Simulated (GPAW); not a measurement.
# A GW run on MgS (F-43m) in GPAW, with inputs changed

Aim: change inputs of a GW run on MgS (F-43m) and see what moves.

Program: GPAW 26.7.0. Level of theory: LDA and many-body steps on it, plane waves. Results are calculated unless marked as measured.

### 1. The starting structure

It takes space group F-43m (No. 216, cubic). The conventional cell has a = 5.666 Å, b = 5.666 Å, c = 5.666 Å, α = 90.00°, β = 90.00°, γ = 90.00°. Mg has 4 S at 2.45 Å nearest. S has 4 Mg at 2.45 Å nearest. Farther neighbours and most contacts between anions are not listed.

Coordinates:

```xyz
2
Lattice="0.0000 2.8331 2.8331 2.8331 0.0000 2.8331 2.8331 2.8331 0.0000" Properties=species:S:1:pos:R:3 pbc="T T T"
Mg    0.0000    0.0000    0.0000
S     4.2497    4.2497    4.2497
```

The cell and positions are those that the Materials Project relaxed with its own functionals (PBE, PBE+U or r2SCAN), kept fixed. This is not the form that MgS usually takes at ambient conditions.

### 2. Base

This step: GPAW 26.7.0; G0W0 on LDA, plane waves, PAW.

Now the one-shot GW correction: screening in the RPA, then the self-energy of the levels asked for.

run.py

```python
import json
import numpy as np
from gpaw.mpi import world
from gpaw.response.g0w0 import G0W0

gw = G0W0('full.gpw',
    filename='gw',
    kpts=[0],
    bands=(6, 10),
    ecut=75,
    nbands=67,
    integrate_gamma='WS',
    ppa=True)
gw.calculate()
res = {mode: {k: v for k, v in r.items() if k != 'sigma_eskwn'}
       for mode, r in gw.all_results.items()}

if world.rank == 0:
    with open('result.json', 'w') as f:
        json.dump(res, f, default=lambda x: x.tolist())
```

Run with:

```sh
mpirun -n 4 gpaw python run.py
```

Numbers of over 12 decimals in the logs are rounded to 6 here.

Output:

```text
Using integrator: PointIntegrator
FrequencyGridDescriptor(from 0.000+0.000j to 0.000+27.211j eV, 2 points)
Nonperiodic BCs:  [False False False]
Using integrator: PointIntegrator
FrequencyGridDescriptor(from 0.000+0.000j to 0.000+27.211j eV, 2 points)
Nonperiodic BCs:  [False False False]
  ___  _ _ _
 |   || | | |
 | | || | | |
 |__ ||_____|
 |___|

BZ k-points: Symmetries present (total): 24

  [... matrices ...]
64 k-points: 4 x 4 x 4 Monkhorst-Pack grid + [1/8,1/8,1/8]
8 k-points in the irreducible part of the Brillouin zone
       k-points in crystal coordinates                weights
   0:     0.00000000    0.00000000    0.00000000          1/64
   1:     0.25000000    0.25000000    0.00000000          6/64
   2:     0.25000000    0.25000000    0.25000000          8/64
   3:     0.50000000    0.25000000   -0.25000000          6/64
   4:     0.50000000    0.25000000    0.25000000         12/64
   5:     0.50000000    0.50000000    0.00000000          3/64
   6:     0.50000000    0.50000000    0.25000000         24/64
   7:     0.50000000    0.50000000    0.50000000          4/64

Distributing spins, k-points and bands (1 x 1 x 4) over 4 processes
Number of blocks: 1

Quasi particle states:
k-points (IBZ indices): [0]
Band range: (6, 10)
  [... matrices ...]
Computational parameters:
Plane wave cut-off: 75 eV
Number of bands: 67
Coulomb cutoff: None
Broadening: 0.1 eV

fxc modes: GW
Kernel: RPA
Using Godby-Needs plasmon-pole approximation:
  Fitting energy: i*E0, E0 = 1.000 Hartree
Summing all q:

Calculating screened Coulomb potential
No Coulomb truncation
FrequencyGridDescriptor(from 0.000+0.000j to 0.000+27.211j eV, 2 points)
Removing empty qpoint cache files...

Calculating chi0 body with:
    Ground state adapter containing:
    Number of spins: 1
    Number of kpoints: 64
    Number of irreducible kpoints: 8
    Number of completely occupied states: 8
    Number of partially occupied states: 8
    Occupied states memory: 0.9765625 M / cpu

    Linear response parametrization:
    q_c: [0.0, 0.0, 0.0]
    Number of frequency points: 2
    Planewave cutoff: 75.0
    Number of bands: 67
    Number of planewaves: 65
    Broadening (eta): 1e-06
    comm.size: 4
    kncomm.size: 4
    blockcomm.size: 1

    Memory estimate of potentially large arrays:
        chi0_wGG: 0.128937 M / cpu
Integrating chi0 body.

Symmetries of q_c:
    Direct symmetries (Uq -> q): 24
    Indirect symmetries (TUq -> q): 24
In total 48 allowed symmetries.

  [... matrices ...]
8 groups of equivalent kpoints. 87.5% reduction.

Integral kind: response function
Integrating chi0 head and wings.

Symmetries of q_c:
    Direct symmetries (Uq -> q): 24
    Indirect symmetries (TUq -> q): 24
In total 48 allowed symmetries.

  [... matrices ...]
8 groups of equivalent kpoints. 87.5% reduction.

Integral kind: response function wings

Calculating chi0 body with:
    Ground state adapter containing:
    Number of spins: 1
    Number of kpoints: 64
    Number of irreducible kpoints: 8
    Number of completely occupied states: 8
    Number of partially occupied states: 8
    Occupied states memory: 0.9765625 M / cpu

    Linear response parametrization:
[... the further q-points ...]

Results:
f:      Occupation numbers
eps:     KS-eigenvalues [eV]
vxc:     KS vxc [eV]
exx:     Exact exchange [eV]
sigma:   Self-energies [eV]
dsigma:  Self-energy derivatives
Z:       Renormalization factors
qp:      QP-energies [eV]

k-point 0 (0): (0.000, 0.000, 0.000)                GW
band       f     eps     vxc     exx   sigma  dsigma       Z      qp
                                                                   GW
   6   1.000   1.541 -15.058 -18.097   2.057  -0.273   0.786   0.768
   7   1.000   1.541 -15.058 -18.097   2.057  -0.273   0.786   0.768
   8   0.000   4.716 -10.894  -6.591  -3.283  -0.217   0.822   5.554
   9   0.000   9.281 -10.602  -5.295  -3.871  -0.231   0.813  10.448
```

The job ended after 6.7 s (4 MPI ranks of Arm Neoverse V2, shared host; peak memory 0.94 GiB).

This step gave:

- G0W0 gap on the points computed: 4.786 eV
- least direct G0W0 gap on the computed points: 4.786 eV
- Z at the valence top: 0.7857
- Z at the conduction bottom: 0.8216
- starting gap on the mesh: 3.176 eV
- k of the valence top: 0, 0, 0
- k of the conduction bottom: 0, 0, 0

The gap on the mesh goes from 3.18 eV to 4.79 eV, a correction of +1.61 eV.

### 3. Correction for sheets without truncation

Edit run.py of step 2 so:

```diff
@@ -9,6 +9,7 @@
     bands=(6, 10),
-    ecut=75,
-    nbands=67,
-    integrate_gamma='WS',
-    ppa=True)
+    ecut=100,
+    nbands=103,
+    integrate_gamma='sphere',
+    ppa=True,
+    q0_correction=True)
 gw.calculate()
```

Run with:

```sh
mpirun -n 4 gpaw python run.py
```

Output:

```text
Using integrator: PointIntegrator
FrequencyGridDescriptor(from 0.000+0.000j to 0.000+27.211j eV, 2 points)
Nonperiodic BCs:  [False False False]
Using integrator: PointIntegrator
FrequencyGridDescriptor(from 0.000+0.000j to 0.000+27.211j eV, 2 points)
Nonperiodic BCs:  [False False False]

--- the script ended with ---
AssertionError
```

Elapsed: 12 s, on 4 MPI ranks; peak memory 0.54 GiB.

The run stopped with an error after 12 s.

The fault put into this input: correction for sheets without truncation.

### 4. Side by side

Times are wall times on 4 MPI ranks of Arm Neoverse V2, shared host, good to a factor of about two.

```tsv
run	mesh	bands	screening cutoff (eV)	DFT gap (eV)	gap on the mesh (eV)	direct (eV)	time
base	4×4×4	67	75	3.176	4.786	4.786	6.7 s
```

### 5. What came out

```json
{
  "base": "4.786 eV",
  "known limits": "not at the basis limit; coarse k mesh"
}
```

Bands and cutoff are finite, so the gap is not at the basis limit. The miss can reach some tenths of an eV and take either sign; the mesh is an error of its own. These stock PAW sets were not made for GW. In the G0W0 run levels were corrected at 1 k point alone, so a gap called «on the mesh» is the least over those, and an edge elsewhere would be missed. The 4×4×4 mesh is coarse for this cell, which bears on the long-range parts of exchange and screening.

[Paths, hosts, dates, memory and timing lines, banners, echoed tables and standing remarks are left out of the program output.]

[Logs are printed without paths, hosts, clocks, repeated set-up lines and the standing remarks that a program may print on its own settings, such as how far it seeks lower states.]

[Runs of the session that timed out or met a known fault of the program may be left out.]

[Hosts, paths, dates, database ids (printed as entryN), source tags and the programs' standing remarks are cut or masked in the printed files.]
